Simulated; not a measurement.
# Band extrema and thermoelectric coefficients of Ta2O5

Wanted: the gap, valleys, effective masses and constant-relaxation-time transport of Ta2O5.

Main program and level: unnamed code; DFT PBEsol, scalar-relativistic, plane waves, PAW; PAW set soft_1.

### Step 1. The starting structure

The structure is monoclinic, space group P2/m (No. 10). Conventional cell: a = 3.841 Å, b = 3.863 Å, c = 6.778 Å, α = 90.00°, β = 105.57°, γ = 90.00°. Ta has 6 O at 1.90 to 2.21 Å nearest. O has 2 Ta at 1.93 Å nearest. O has 3 Ta at 1.98 to 2.21 Å nearest. O has 2 Ta at 1.90 Å nearest. Farther neighbours and most contacts between anions are not listed.

### Step 2. A first look on a coarse mesh

A coarse mesh with broad smearing shows cheaply whether there is a gap and how far the cell is from rest. The later settings follow from it.

File input.yaml:

```yaml
crystal:
  lattice:
    - [3.8414080139, 0.0, 0.0]
    - [0.0, 3.86271575, 0.0]
    - [-1.8189421445, 0.0, 6.5289594201]
  atoms:
    - { symbol: Ta, position: [0.64953073, 0.0, 0.79131453] }
    - { symbol: Ta, position: [0.35046927, 0.0, 0.20868547] }
    - { symbol: O, position: [0.6621243, 0.5, 0.79832929] }
    - { symbol: O, position: [0.3378757, 0.5, 0.20167071] }
    - { symbol: O, position: [0.18976057, 0.0, 0.87062125] }
    - { symbol: O, position: [0.81023943, 0.0, 0.12937875] }
    - { symbol: O, position: [0.5, 0.0, 0.5] }
kpoints:
  mp_grid: { grid: [6, 6, 4] }
hamiltonian:
  xc: pbesol
  pseudopotentials: { kind: paw, paw: { folder: soft_1 }, xc_functional: pbe }
scf:
  occupations: { method: gaussian, width: 0.1 }
output:
  forces: true
  stress: true
  eigenvalues: true
basis:
  ecutwfc: 600.0
```

Run with:

```
dft run input.yaml --threads 8 --pin off --max-ram 16384MiB --backend cpu --events-out ev --progress --plain --runs-dir out
```

Numbers of over 12 decimals in the logs are rounded to 6 here.

Output:

```text
Engine: dft, aarch64-unknown-linux-gnu
Pseudopotentials: kind: paw
Pseudopotential: Ta, paw, valence charge 13, recommended cutoff 420 eV (normal), soft_1/Ta.paw
Pseudopotential: O, paw, valence charge 6, recommended cutoff 420 eV (normal), soft_1/O.paw
Functional definition: PBEsol
  exchange = pbesol_x
  correlation = pbesol_c
Crystal: 7 atoms, lattice volume = 96.878 Å³
Basis set: ecut = 600 eV, 3243 PW (Γ), exchange–correlation on 64×64×120 points (8 copies of the dense FFT grid, shifted against one another)
Bands: 35, of which v1, the nominal top of the filled ones, is band 28 counted from 1 (27 counted from 0)
Symmetry: 4 space group operations
Space group: P2/m (ITA 10), of the structure as read, at distance tolerance 4.6e-5 Å
k-points: 56 of 144
Non-local potential: Ta, projectors of the file, l = 0: 3, l = 1: 2, l = 2: 2, l = 3: 1
Non-local potential: O, projectors of the file, l = 0: 2, l = 1: 2, l = 2: 1
PAW form: soft (Blöchl's): semilocal exchange-correlation on the pseudo side does not see the compensation charge
PAW frozen core: Ta, regenerated for the run's functional, and the local potential with it (the file was generated under x = pbe(κ = 0.804, μ = 0.219515), c = pbe(β = 0.066725))
PAW frozen core: O, regenerated for the run's functional, and the local potential with it (the file was generated under x = pbe(κ = 0.804, μ = 0.219515), c = pbe(β = 0.066725))
PAW one-centre angular grid: Ta, 590 points (default); XC on 64 Gauss nodes
PAW one-centre angular grid: O, 110 points (default); XC on 64 Gauss nodes
Initial density: superposition of atomic densities (chi_scale 0.1, normalization cell, long waves kept (reshape's long-wave potential 0.02 eV rms))
Initial wavefunctions: pseudopotential atomic-orbital guess
Functional: x = pbesol(κ = 0.804, μ = 0.123457), c = pbesol(β = 0.046)
SCF iter   1: F=—  HF=-22427.158114 eV  |F-HF|=—  |Δ(HF+E_count)|=         —  Δρ=6.35e-2  dr2=3.50e0  ethr=3.10e-3  ⟨swp⟩=5.4  Hψ=7883  notcnv=0
preconditioner: auto → Resta (q_TF=auto, 2.490 Å⁻¹)  ε∞=5.1  [insulator: Δε(μ)=2.634 eV  Ē_g=11.726 eV  σ=0.100 eV  W_gap=1.00  n_scr=26 (ndim 8)  ℏωp=23.9 eV  f_vac=0.086  D(μ)=0.00/eV (n_scr^D=0)  ε∞_Penn≈5.1]
SCF iter   2: F=—  HF=-22426.610963 eV  |F-HF|=—  |Δ(HF+E_count)|=   5.47e-1  Δρ=3.40e-2  dr2=7.51e-1  ethr=3.10e-3  ⟨swp⟩=2.0  Hψ=3583  notcnv=0  defer=77
SCF iter   3: F=—  HF=-22426.511363 eV  |F-HF|=—  |Δ(HF+E_count)|=   9.96e-2  Δρ=1.52e-2  dr2=2.65e-1  ethr=1.34e-3  ⟨swp⟩=2.1  Hψ=2990  notcnv=0  defer=21
automatic band count: iteration 3 solves 34 bands in place of 35: the levels show a gap, and the empty bands left out lie too high to hold charge; the band table lists the bands solved (type scf.n_extra_bands for more)
SCF iter   4: F=—  HF=-22426.475555 eV  |F-HF|=—  |Δ(HF+E_count)|=   3.58e-2  Δρ=4.02e-3  dr2=1.98e-2  ethr=4.73e-4  ⟨swp⟩=2.0  Hψ=3238  notcnv=0  defer=28
SCF iter   5: F=—  HF=-22426.483784 eV  |F-HF|=—  |Δ(HF+E_count)|=   8.23e-3  Δρ=3.34e-3  dr2=1.04e-2  ethr=3.53e-5  ⟨swp⟩=2.0  Hψ=3234  notcnv=0  defer=28
SCF iter   6: F=—  HF=-22426.486106 eV  |F-HF|=—  |Δ(HF+E_count)|=   2.32e-3  Δρ=6.77e-4  dr2=6.92e-4  ethr=1.85e-5  ⟨swp⟩=2.0  Hψ=2879  notcnv=0  defer=5
automatic band count: iteration 6 solves 33 bands in place of 34: the levels show a gap, and the empty bands left out lie too high to hold charge; the band table lists the bands solved (type scf.n_extra_bands for more)
SCF iter   7: F=—  HF=-22426.487951 eV  |F-HF|=—  |Δ(HF+E_count)|=   1.84e-3  Δρ=2.05e-4  dr2=4.40e-5  ethr=1.24e-6  ⟨swp⟩=2.0  Hψ=2858  notcnv=0  defer=5
SCF iter   8: F=—  HF=-22426.488218 eV  |F-HF|=—  |Δ(HF+E_count)|=   2.68e-4  Δρ=2.27e-4  dr2=4.22e-5  ethr=7.85e-8  ⟨swp⟩=2.6  Hψ=2969  notcnv=0  defer=5
SCF iter   9: F=—  HF=-22426.488225 eV  |F-HF|=—  |Δ(HF+E_count)|=   6.70e-6  Δρ=4.02e-5  dr2=1.55e-6  ethr=7.54e-8  ⟨swp⟩=2.0  Hψ=2867  notcnv=0  defer=5
SCF iter  10: F=-22426.488233 eV  HF=-22426.488233 eV  |F-HF|=2.25e-7  |Δ(HF+E_count)|=   7.81e-6  Δρ=7.45e-6  dr2=7.01e-8  ethr=1.79e-10  ⟨swp⟩=5.9  Hψ=8848  notcnv=0
SCF 1 converged in 10 iterations: F = -22426.488233 eV  dr2 = 7.01e-8
  greatest PAW one-centre occupation: 0.999 electrons in one spin orbital (limit 2), on the Ta atom at site 1 (counted from 0), in its partial waves of l = 0
SCF converged after 10 iterations
Free energy (F): -22426.488233 eV
Harris-Foulkes:  -22426.488233 eV  (|F-HF|=2.25e-7)
Internal energy: -22426.488233 eV  (E = F + TS)
E sigma→0 (E₀):  -22426.488233 eV
Fermi energy:    7.995391 eV
--- Per-component energies (eV) ---
  E_band       = -556.896010
  E_kinetic    = 1611.716200
  E_local      = -4408.009638  (includes V_loc(G=0)·N_el)
  E_nonlocal   = 250.797889
  E_hartree    = 1664.540122
  E_xc         = -985.173027
  E_vxc        = -912.587751  (∫ρ·V_xc dr)
  E_paw        = -17148.933210  (= ΣΔE_a)
  E_vpaw       = -427.888729  (= ΣTr[D̂ρ^β])
  E_aug_tail   = 0.001036  (compensation charges beyond the density's cutoff)
  E_ewald      = -3412.031471
  E_core_change = 0.603865  (= ΣΔE_core)
  E_smearing   = -0.000000  (= −TS)
  E_closure    = -0.000000  (closes the sum)
  Σ components = -22426.488233   (vs F -22426.488233, Δ=0.00e0)
--- Forces (eV/Å), atoms counted from 1 ---
  atom   1  Ta    -0.03056755     0.00000000     0.11962258
  atom   2  Ta     0.03056755    -0.00000000    -0.11962258
  atom   3  O     -0.00965183    -0.00000000    -0.01048455
  atom   4  O      0.00965183     0.00000000     0.01048455
  atom   5  O      0.00008380     0.00000000     0.00182708
  atom   6  O     -0.00008380    -0.00000000    -0.00182708
  atom   7  O     -0.00000000     0.00000000     0.00000000
  max |Σ_I F_I| component: 1.73e-18 eV/Å
--- Stress (GPa, compression-positive) ---
       -1.369682       0.000000      -0.046421
        0.000000      -1.088178      -0.000000
       -0.046421      -0.000000      -1.560206
  P = ⅓ Tr σ = -1.3394 GPa (-13.394 kbar)
--- Band table (eV; the first three rows and the last of 56) ---
  k-point 0: bands = [... 24 lower, 5.9587, 6.0614, 6.2636, 6.2773, 9.1288, 9.5250, 9.6789, 11.2098, ... 1 higher]
  k-point 1: bands = [... 24 lower, 5.9581, 5.9599, 6.1839, 6.2160, 9.1079, 9.5476, 9.6611, 11.1344, ... 1 higher]
  k-point 2: bands = [... 24 lower, 5.9636, 6.0040, 6.0964, 6.0991, 9.0888, 9.5693, 9.6462, 11.0532, ... 1 higher]
  k-point 55: bands = [... 24 lower, 4.8996, 6.1893, 6.7768, 6.9020, 10.0593, 11.9218, 12.4601, 13.0774, ... 1 higher]
```

Wall time 2.8 s (8 threads of Arm Neoverse V1, shared host); peak memory 0.7 GiB.

In the SCF lines HF is the Harris–Foulkes energy and dr2 the Hartree energy of the density residual, in eV; the loop may stop once dr2 is under the threshold and the program's other checks hold. Hψ counts applications of the Hamiltonian.

This step gave:

| Quantity | Value |
| --- | --- |
| free energy | -22426.4882 eV |
| pressure | -1.339 GPa |
| energy per atom | -3203.7840 eV |
| volume per atom | 13.84 Å³/atom |
| VBM k | -0.5, -0.5, -0.5 |
| CBM k | 0, 0, -0.5 |
| gap on the ground-state mesh | 2.187 eV |
| direct gap on the ground-state mesh | 2.851 eV |

Force by atom:

| atom | x (eV/Å) | y (eV/Å) | z (eV/Å) | size |
| --- | --- | --- | --- | --- |
| Ta1 | -0.031 | 0.000 | 0.120 | 0.123 |
| Ta2 | 0.031 | 0.000 | -0.120 | 0.123 |
| O3 | -0.010 | 0.000 | -0.010 | 0.014 |
| O4 | 0.010 | 0.000 | 0.010 | 0.014 |
| O5 | 0.000 | 0.000 | 0.002 | 0.002 |
| O6 | 0.000 | 0.000 | -0.002 | 0.002 |
| O7 | 0.000 | 0.000 | 0.000 | 0.000 |

The cell starts stretched (-1.3 GPa), and the mesh shows a gap of 2.19 eV.

(Continued in part 2 of 4.)

[Launcher and loader lines and one remark on files are left out of these logs.]

[Logs are printed without paths, hosts, clocks, repeated set-up lines and the standing remarks that a program may print on its own settings, such as how far it seeks lower states.]

[Hosts, paths, dates, database ids (printed as entryN), source tags and the programs' standing remarks are cut or masked in the printed files.]
